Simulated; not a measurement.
# YB4 (P4/mbm) as a reference phase

Aim: the relaxed structure and energy per atom of YB4 (P4/mbm), a reference for formation energies.

Method: plane-wave PAW DFT, PBEsol; relaxation of a reference phase for chemical potentials; PAW set soft_1.

## 1. The starting structure

It takes space group P4/mbm (No. 127, tetragonal). The conventional cell has a = 7.104 Å, b = 7.104 Å, c = 4.019 Å, α = 90.00°, β = 90.00°, γ = 90.00°. Y has 18 B at 2.73 to 3.07 Å nearest. Nearest to B lie 6 B at 1.72 to 2.56 Å and 4 Y at 2.74 to 2.82 Å. B has 6 B at 1.63 to 2.39 Å and 4 Y at 2.73 Å nearest. Nearest to B lie 5 B at 1.72 to 3.06 Å and 6 Y at 2.86 to 3.07 Å. Farther neighbours are not listed.

Coordinates:

```xyz
20
Lattice="7.1041 0.0000 0.0000 0.0000 7.1041 0.0000 0.0000 0.0000 4.0190" Properties=species:S:1:pos:R:3 pbc="T T T"
Y     4.8471    1.2950    0.0000
Y     5.8091    4.8471    0.0000
Y     1.2950    2.2570    0.0000
Y     2.2570    5.8091    0.0000
B     3.2800    2.3033    2.0095
B     3.8242    4.8008    2.0095
B     2.3033    3.8242    2.0095
B     4.8008    3.2800    2.0095
B     0.0000    0.0000    0.8160
B     3.5521    3.5521    3.2030
B     0.0000    0.0000    3.2030
B     3.5521    3.5521    0.8160
B     0.6193    4.1713    2.0095
B     2.9328    0.6193    2.0095
B     4.1713    6.4849    2.0095
B     6.4849    2.9328    2.0095
B     1.2487    0.2721    2.0095
B     6.8320    1.2487    2.0095
B     0.2721    5.8554    2.0095
B     5.8554    6.8320    2.0095
```

## 2. Reference phase

Cell and atoms are relaxed together, until forces and stress fall under their thresholds.

Input file pbesol/input.yaml:

```yaml
crystal:
  lattice:
    - [7.1041184, 0.0, 0.0]
    - [0.0, 7.1041184, 0.0]
    - [0.0, 0.0, 4.0189614]
  atoms:
    - { symbol: "Y", position: [0.68229517, 0.18229517, 0.0] }
    - { symbol: "Y", position: [0.81770483, 0.68229517, 0.0] }
    - { symbol: "Y", position: [0.18229517, 0.31770483, 0.0] }
    - { symbol: "Y", position: [0.31770483, 0.81770483, 0.0] }
    - { symbol: B, position: [0.46169713, 0.32422319, 0.5] }
    - { symbol: B, position: [0.53830287, 0.67577681, 0.5] }
    - { symbol: B, position: [0.32422319, 0.53830287, 0.5] }
    - { symbol: B, position: [0.67577681, 0.46169713, 0.5] }
    - { symbol: B, position: [0.0, 0.0, 0.20303487] }
    - { symbol: B, position: [0.5, 0.5, 0.79696513] }
    - { symbol: B, position: [0.0, 0.0, 0.79696513] }
    - { symbol: B, position: [0.5, 0.5, 0.20303487] }
    - { symbol: B, position: [0.08716979, 0.58716979, 0.5] }
    - { symbol: B, position: [0.41283021, 0.08716979, 0.5] }
    - { symbol: B, position: [0.58716979, 0.91283021, 0.5] }
    - { symbol: B, position: [0.91283021, 0.41283021, 0.5] }
    - { symbol: B, position: [0.17577681, 0.03830287, 0.5] }
    - { symbol: B, position: [0.96169713, 0.17577681, 0.5] }
    - { symbol: B, position: [0.03830287, 0.82422319, 0.5] }
    - { symbol: B, position: [0.82422319, 0.96169713, 0.5] }
basis:
  ecutwfc: 420
  xc_grid: 2
hamiltonian:
  xc: pbesol
  pseudopotentials: { kind: paw, paw: { folder: soft_1 }, xc_functional: pbe }
kpoints:
  mp_grid: { grid: [6, 6, 10] }
scf:
  occupations: { method: fermi_dirac, width: 0.05 }
  max_iter: 150
output:
  forces: true
  stress: true
relax:
  f_tol: 0.01
  max_steps: 60
  cell: {}
checkpoint:
  write: "../pbesol.run"
  compress: false
  write_wavefunctions: false
  write_every: 100000
```

Started as:

```bash
dft run input.yaml --threads 4 --pin off --max-ram 7536MiB --backend cpu --events-out ev --progress --plain --runs-dir out
```

Numbers of over 12 decimals in the logs are rounded to 6 here.

The program printed:

```text
[... repeated set-up lines and file paths are left out, and long positions are rounded to six places ...]
Engine: dft, x86_64-unknown-linux-gnu
Pseudopotentials: kind: paw
Pseudopotential: Y, paw, valence charge 11, recommended cutoff 420 eV (normal), soft_1/Y.paw
Pseudopotential: B, paw, valence charge 3, recommended cutoff 420 eV (normal), soft_1/B.paw
Functional definition: PBEsol
  exchange = pbesol_x
  correlation = pbesol_c
Crystal: 20 atoms, lattice volume = 202.831 Å³
Basis set: ecut = 420 eV, 3969 PW (Γ), exchange–correlation on 96×96×54 points (8 copies of the dense FFT grid, shifted against one another)
Bands: 66, of which v1, the nominal top of the filled ones, is band 46 counted from 1 (45 counted from 0)
Symmetry: 16 space group operations
Space group: P4/mbm (ITA 127), of the structure as read, at distance tolerance 5.9e-5 Å
k-points: 60 of 360
Non-local potential: Y, projectors of the file, l = 0: 3, l = 1: 2, l = 2: 2, l = 3: 1
Non-local potential: B, projectors of the file, l = 0: 2, l = 1: 2, l = 2: 1
PAW form: soft (Blöchl's): semilocal exchange-correlation on the pseudo side does not see the compensation charge
PAW frozen core: Y, regenerated for the run's functional, and the local potential with it (the file was generated under x = pbe(κ = 0.804, μ = 0.219515), c = pbe(β = 0.066725))
PAW frozen core: B, regenerated for the run's functional, and the local potential with it (the file was generated under x = pbe(κ = 0.804, μ = 0.219515), c = pbe(β = 0.066725))
PAW one-centre angular grid: Y, 590 points (default); XC on 64 Gauss nodes
PAW one-centre angular grid: B, 110 points (default); XC on 64 Gauss nodes
Initial density: superposition of atomic densities (chi_scale 0.1, normalization cell, long waves kept (reshape's long-wave potential 0.01 eV rms))
Initial wavefunctions: pseudopotential atomic-orbital guess
Functional: x = pbesol(κ = 0.804, μ = 0.123457), c = pbesol(β = 0.046)
SCF iter   1: F=—  HF=-17641.568010 eV  |F-HF|=—  |Δ(HF+E_count)|=         —  Δρ=6.85e-2  dr2=1.93e1  ethr=3.10e-3  ⟨swp⟩=5.8  Hψ=16431  notcnv=0  defer=217
preconditioner: auto → Kerker (q_TF=auto, 2.391 Å⁻¹)  [metal: Δε(μ)=0.018 eV  Ē_g=14.650 eV  σ=0.050 eV  W_gap=0.09  n_scr=46 (ndim 8)  ℏωp=23.9 eV  f_vac=0.000  D(μ)=2.34/eV (n_scr^D=8)]
SCF iter   2: F=—  HF=-17637.606384 eV  |F-HF|=—  |Δ(HF+E_count)|=    3.96e0  Δρ=3.88e-2  dr2=6.63e0  ethr=3.10e-3  ⟨swp⟩=3.0  Hψ=6952  notcnv=0  defer=746
SCF iter   3: F=—  HF=-17635.543038 eV  |F-HF|=—  |Δ(HF+E_count)|=    2.06e0  Δρ=4.79e-3  dr2=3.86e-2  ethr=3.10e-3  ⟨swp⟩=3.7  Hψ=5963  notcnv=0  defer=746
SCF iter   4: F=—  HF=-17635.543874 eV  |F-HF|=—  |Δ(HF+E_count)|=   8.36e-4  Δρ=1.10e-3  dr2=3.88e-3  ethr=4.19e-5  ⟨swp⟩=3.1  Hψ=7367  notcnv=0  defer=745
SCF iter   5: F=—  HF=-17635.543251 eV  |F-HF|=—  |Δ(HF+E_count)|=   6.23e-4  Δρ=1.80e-4  dr2=8.90e-5  ethr=4.22e-6  ⟨swp⟩=2.2  Hψ=4662  notcnv=0  defer=745
SCF iter   6: F=—  HF=-17635.543291 eV  |F-HF|=—  |Δ(HF+E_count)|=   3.92e-5  Δρ=5.04e-5  dr2=5.05e-6  ethr=9.67e-8  ⟨swp⟩=2.4  Hψ=5529  notcnv=0  defer=745
SCF iter   7: F=—  HF=-17635.543290 eV  |F-HF|=—  |Δ(HF+E_count)|=   1.91e-7  Δρ=7.88e-6  dr2=2.12e-7  ethr=5.49e-9  ⟨swp⟩=2.5  Hψ=5756  notcnv=0  defer=745
SCF iter   8: F=-17635.543290 eV  HF=-17635.543290 eV  |F-HF|=2.39e-9  |Δ(HF+E_count)|=   3.94e-8  Δρ=1.52e-6  dr2=5.92e-9  ethr=1.09e-10  ⟨swp⟩=4.0  Hψ=11540  notcnv=0
SCF 1 converged in 8 iterations: F = -17635.543290 eV  dr2 = 5.92e-9
  greatest PAW one-centre occupation: 0.992 electrons in one spin orbital (limit 2), on the Y atom at site 3 (counted from 0), in its partial waves of l = 0
relax step   1: F+E_penalty+E_count = -17635.54329043 eV  Δ(F+E_penalty+E_count) = +0.000e0 eV  max|allowed force component| = 7.642e-2 eV/Å  Δτ_max = 0.0000 Å  P = -3.244 GPa  Ω = 202.831 Å³  (8 SCF iters, dr2 threshold 1.00e-7 eV, accepted)
[... the SCF cycles and remarks between the steps are left out from here to the last step ...]
relax step   2: F+E_penalty+E_count = -17635.58549233 eV  Δ(F+E_penalty+E_count) = -4.220e-2 eV  max|allowed force component| = 7.639e-2 eV/Å  Δτ_max = 0.0194 Å  P = -0.322 GPa  Ω = 199.391 Å³  energy of the carried Pulay correction = +2.928e-3 eV  (5 SCF iters, dr2 threshold 2.00e-6 eV, accepted)
relax step   3: F+E_penalty+E_count = -17635.58683277 eV  Δ(F+E_penalty+E_count) = -1.340e-3 eV  max|allowed force component| = 3.812e-2 eV/Å  Δτ_max = 0.0193 Å  P = +0.119 GPa  Ω = 198.944 Å³  energy of the carried Pulay correction = +3.313e-3 eV  (5 SCF iters, dr2 threshold 5.81e-7 eV, accepted)
relax step   4: F+E_penalty+E_count = -17635.58067782 eV  Δ(F+E_penalty+E_count) = +6.155e-3 eV  max|allowed force component| = 2.538e-1 eV/Å  Δτ_max = 0.0067 Å  P = +0.356 GPa  Ω = 198.906 Å³  energy of the carried Pulay correction = +3.345e-3 eV  (5 SCF iters, dr2 threshold 9.08e-8 eV, rejected (line search))
relax step   5: F+E_penalty+E_count = -17635.58750094 eV  Δ(F+E_penalty+E_count) = -6.682e-4 eV  max|allowed force component| = 2.284e-2 eV/Å  Δτ_max = 0.0033 Å  P = +0.046 GPa  Ω = 199.039 Å³  energy of the carried Pulay correction = +3.231e-3 eV  (7 SCF iters, accepted)
relax step   6: F+E_penalty+E_count = -17635.58780953 eV  Δ(F+E_penalty+E_count) = -3.086e-4 eV  max|allowed force component| = 4.579e-4 eV/Å  Δτ_max = 0.0052 Å  P = -0.001 GPa  Ω = 199.088 Å³  energy of the carried Pulay correction = +3.188e-3 eV  (5 SCF iters, dr2 threshold 3.26e-8 eV, accepted)
Initial wavefunctions: pseudopotential atomic-orbital guess (no wavefunctions were taken with the density)
iter 1 solved again at ethr=8.77e-8 eV; its pass at ethr=3.10e-3 eV (dr2=8.07e-5 eV) is discarded
SCF iter   1: F=—  HF=-17635.584831 eV  |F-HF|=—  |Δ(HF+E_count)|=         —  Δρ=3.91e-5  dr2=3.35e-7  ethr=8.77e-8  ⟨swp⟩=3.7  Hψ=28489  notcnv=0
SCF iter   2: F=—  HF=-17635.584861 eV  |F-HF|=—  |Δ(HF+E_count)|=   2.96e-5  Δρ=2.09e-5  dr2=9.67e-8  ethr=3.65e-10  ⟨swp⟩=2.4  Hψ=6592  notcnv=0
SCF iter   3: F=—  HF=-17635.584861 eV  |F-HF|=—  |Δ(HF+E_count)|=   2.17e-7  Δρ=6.48e-7  dr2=7.11e-10  ethr=1.05e-10  ⟨swp⟩=2.0  Hψ=5765  notcnv=0
SCF iter   4: F=-17635.584861 eV  HF=-17635.584861 eV  |F-HF|=6.55e-11  |Δ(HF+E_count)|=  6.55e-11  Δρ=1.83e-7  dr2=1.08e-10  ethr=1.00e-12  ⟨swp⟩=4.0  Hψ=11370  notcnv=0
SCF 7 converged in 4 iterations: F = -17635.584861 eV  dr2 = 1.08e-10
relax step   7: F+E_penalty+E_count = -17635.58486091 eV  Δ(F+E_penalty+E_count) = +2.949e-3 eV  max|allowed force component| = 6.430e-4 eV/Å  Δτ_max = 0.0000 Å  P = -0.023 GPa  Ω = 199.088 Å³  stress off target by 2.76e-2 GPa  SCF on the basis re-selected at this cell (its energy is not comparable with the rows above)  (4 SCF iters)
basis re-selected at this cell: Δ(F+E_penalty+E_count) = +2.949e-3 eV, ΔP = -0.023 GPa vs the last step (what re-selecting the basis moved, of the pressure what is left beyond the Pulay correction that the steps carried, after the strain that the cell walked [...]
SCF converged after 4 iterations
Free energy (F): -17635.584861 eV
Harris-Foulkes:  -17635.584861 eV  (|F-HF|=6.55e-11)
Internal energy: -17635.566484 eV  (E = F + TS)
E sigma→0 (E₀):  -17635.575672 eV
Entropy (-TS):   -0.018377 eV (-0.919 meV/atom)
Fermi energy:    12.175179 eV
--- Per-component energies (eV) ---
  E_band       = -113.468708
  E_kinetic    = 2083.456804
  E_local      = -2149.403472  (includes V_loc(G=0)·N_el)
  E_nonlocal   = 236.684771
  E_hartree    = 685.247701
  E_xc         = -1246.044750
  E_vxc        = -1455.877200  (∫ρ·V_xc dr)
  E_paw        = -12255.501145  (= ΣΔE_a)
  E_vpaw       = -198.825142  (= ΣTr[D̂ρ^β])
  E_aug_tail   = 0.000197  (compensation charges beyond the density's cutoff)
  E_ewald      = -4990.837058
  E_core_change = 0.830468  (= ΣΔE_core)
  E_smearing   = -0.018377  (= −TS)
  E_closure    = 0.000000  (closes the sum)
  Σ components = -17635.584861   (vs F -17635.584861, Δ=0.00e0)
--- Forces (eV/Å), atoms counted from 1 ---
  atom   1  Y      0.00047533     0.00047533     0.00000000
  atom   2  Y     -0.00047533     0.00047533     0.00000000
  atom   3  Y      0.00047533    -0.00047533     0.00000000
  atom   4  Y     -0.00047533    -0.00047533     0.00000000
  atom   5  B     -0.00049291    -0.00024054     0.00000000
  atom   6  B      0.00049291     0.00024054     0.00000000
  atom   7  B     -0.00024054     0.00049291     0.00000000
  atom   8  B      0.00024054    -0.00049291     0.00000000
  atom   9  B      0.00000000     0.00000000    -0.00064297
  atom  10  B      0.00000000     0.00000000     0.00064297
  atom  11  B      0.00000000     0.00000000     0.00064297
  atom  12  B      0.00000000     0.00000000    -0.00064297
  atom  13  B      0.00011050     0.00011050     0.00000000
  atom  14  B     -0.00011050     0.00011050     0.00000000
  atom  15  B      0.00011050    -0.00011050     0.00000000
  atom  16  B     -0.00011050    -0.00011050     0.00000000
  atom  17  B      0.00024054     0.00049291     0.00000000
  atom  18  B     -0.00049291     0.00024054     0.00000000
  atom  19  B      0.00049291    -0.00024054     0.00000000
  atom  20  B     -0.00024054    -0.00049291     0.00000000
  max |Σ_I F_I| component: 1.50e-17 eV/Å
--- Stress (GPa, compression-positive) ---
       -0.021274       0.000000       0.000000
        0.000000      -0.021274       0.000000
        0.000000       0.000000      -0.027636
  P = ⅓ Tr σ = -0.0234 GPa (-0.234 kbar)
--- Relaxed structure (6 steps of the walk, 5 accepted, 1 SCFs on fresh bases) ---
  F+E_penalty+E_count = -17635.58486091 eV   max|allowed force component| = 6.430e-4 eV/Å   (the final SCF, on the basis selected at the relaxed cell)
  cell:  # Å, volume = 199.0883 Å³
    - [7.063554, 0, 0.0]
    - [0, 7.063554, 0.0]
    - [0.0, 0.0, 3.990242]
  atoms:
    - { symbol: Y, position: [0.683149, 0.183149, 0] }
    - { symbol: Y, position: [0.816851, 0.683149, 0] }
    - { symbol: Y, position: [0.183149, 0.316851, 0] }
    - { symbol: Y, position: [0.316851, 0.816851, 0] }
    - { symbol: B, position: [0.461376, 0.323612, 0.500000] }
    - { symbol: B, position: [0.538624, 0.676388, 0.500000] }
    - { symbol: B, position: [0.323612, 0.538624, 0.500000] }
    - { symbol: B, position: [0.676388, 0.461376, 0.500000] }
    - { symbol: B, position: [0, 0, 0.203068] }
    - { symbol: B, position: [0.500000, 0.500000, 0.796932] }
    - { symbol: B, position: [0, 0, 0.796932] }
    - { symbol: B, position: [0.500000, 0.500000, 0.203068] }
    - { symbol: B, position: [0.086849, 0.586849, 0.500000] }
    - { symbol: B, position: [0.413151, 0.086849, 0.500000] }
    - { symbol: B, position: [0.586849, 0.913151, 0.500000] }
    - { symbol: B, position: [0.913151, 0.413151, 0.500000] }
    - { symbol: B, position: [0.176388, 0.038624, 0.500000] }
    - { symbol: B, position: [0.961376, 0.176388, 0.500000] }
    - { symbol: B, position: [0.038624, 0.823612, 0.500000] }
    - { symbol: B, position: [0.823612, 0.961376, 0.500000] }
```

Elapsed: 46 s, on 4 threads of Intel Xeon 6975P-C (Granite Rapids), shared host; peak memory 1.1 GiB; 2.9 min of CPU time.

Step by step:

| step | energy less that of the first step (eV) | largest force component (eV/Å) | pressure (GPa) | volume (Å³) |
| --- | --- | --- | --- | --- |
| 1 | 0.0000 | 0.0764 | -3.24 | 202.83 |
| 2 | -0.0422 | 0.0764 | -0.32 | 199.39 |
| 3 | -0.0435 | 0.0381 | 0.12 | 198.94 |
| 4 | -0.0374 | 0.2538 | 0.36 | 198.91 |
| 5 | -0.0442 | 0.0228 | 0.05 | 199.04 |
| 6 | -0.0445 | 0.0005 | 0.00 | 199.09 |
| 7* | -0.0416 | 0.0006 | -0.02 | 199.09 |

Relaxation steps marked * repeat the geometry before them on a plane-wave basis chosen anew for their cell, so energy and pressure can jump there. Relaxation step 4 was tried and not accepted.

The run keeps the 16 symmetry operations that it works with, so distortions that break them were not tested.

| conventional cell, symmetrised | before | after | change |
| --- | --- | --- | --- |
| a (Å) | 7.104 | 7.064 | -0.6 % |
| b (Å) | 7.104 | 7.064 | -0.6 % |
| c (Å) | 4.019 | 3.990 | -0.7 % |
| volume (Å³/atom) | 10.14 | 9.95 | -1.8 % |

The relaxed structure:

```
Y B
1.0
     7.06355    0.00000    0.00000
     0.00000    7.06355    0.00000
     0.00000    0.00000    3.99024
Y B
4 16
Direct
  0.68315 0.18315 0.00000
  0.81685 0.68315 0.00000
  0.18315 0.31685 0.00000
  0.31685 0.81685 0.00000
  0.46138 0.32361 0.50000
  0.53862 0.67639 0.50000
  0.32361 0.53862 0.50000
  0.67639 0.46138 0.50000
  0.00000 0.00000 0.20307
  0.50000 0.50000 0.79693
  0.00000 0.00000 0.79693
  0.50000 0.50000 0.20307
  0.08685 0.58685 0.50000
  0.41315 0.08685 0.50000
  0.58685 0.91315 0.50000
  0.91315 0.41315 0.50000
  0.17639 0.03862 0.50000
  0.96138 0.17639 0.50000
  0.03862 0.82361 0.50000
  0.82361 0.96138 0.50000
```

Numbers from this step:

| Quantity | Value |
| --- | --- |
| energy per atom on the program's zero | -881.7788 eV |

The relaxation ends with a largest force component of 6.4e-4 eV/Å and a pressure of -0.02 GPa.

## 3. Outcome

| Quantity | Value |
| --- | --- |
| formation energy from Y (hcp) and B (alpha-rhombohedral (B12)) | -0.625 eV/atom |
| volume per atom, start and end | 10.14 and 9.95 Å³ |
| cell vectors at the end, lengths | 7.064, 7.064, 3.990 Å |

What this shows: The cell shrank by 1.8 % in volume. First to last step the energy falls by 0.042 eV, across changes of basis; the largest move, 0.009 Å, is that of Y3 and 3 other atoms alike. The energy per atom is on the program's own zero and has a meaning only in differences between runs alike.

[Logs are printed without paths, hosts, clocks, repeated set-up lines and the standing remarks that a program may print on its own settings, such as how far it seeks lower states.]

[Elemental Th, Pa, Ac and Ra were run at their measured lattice, without relaxation.]

[Hosts, paths, dates, database ids (printed as entryN), source tags and the programs' standing remarks are cut or masked in the printed files.]
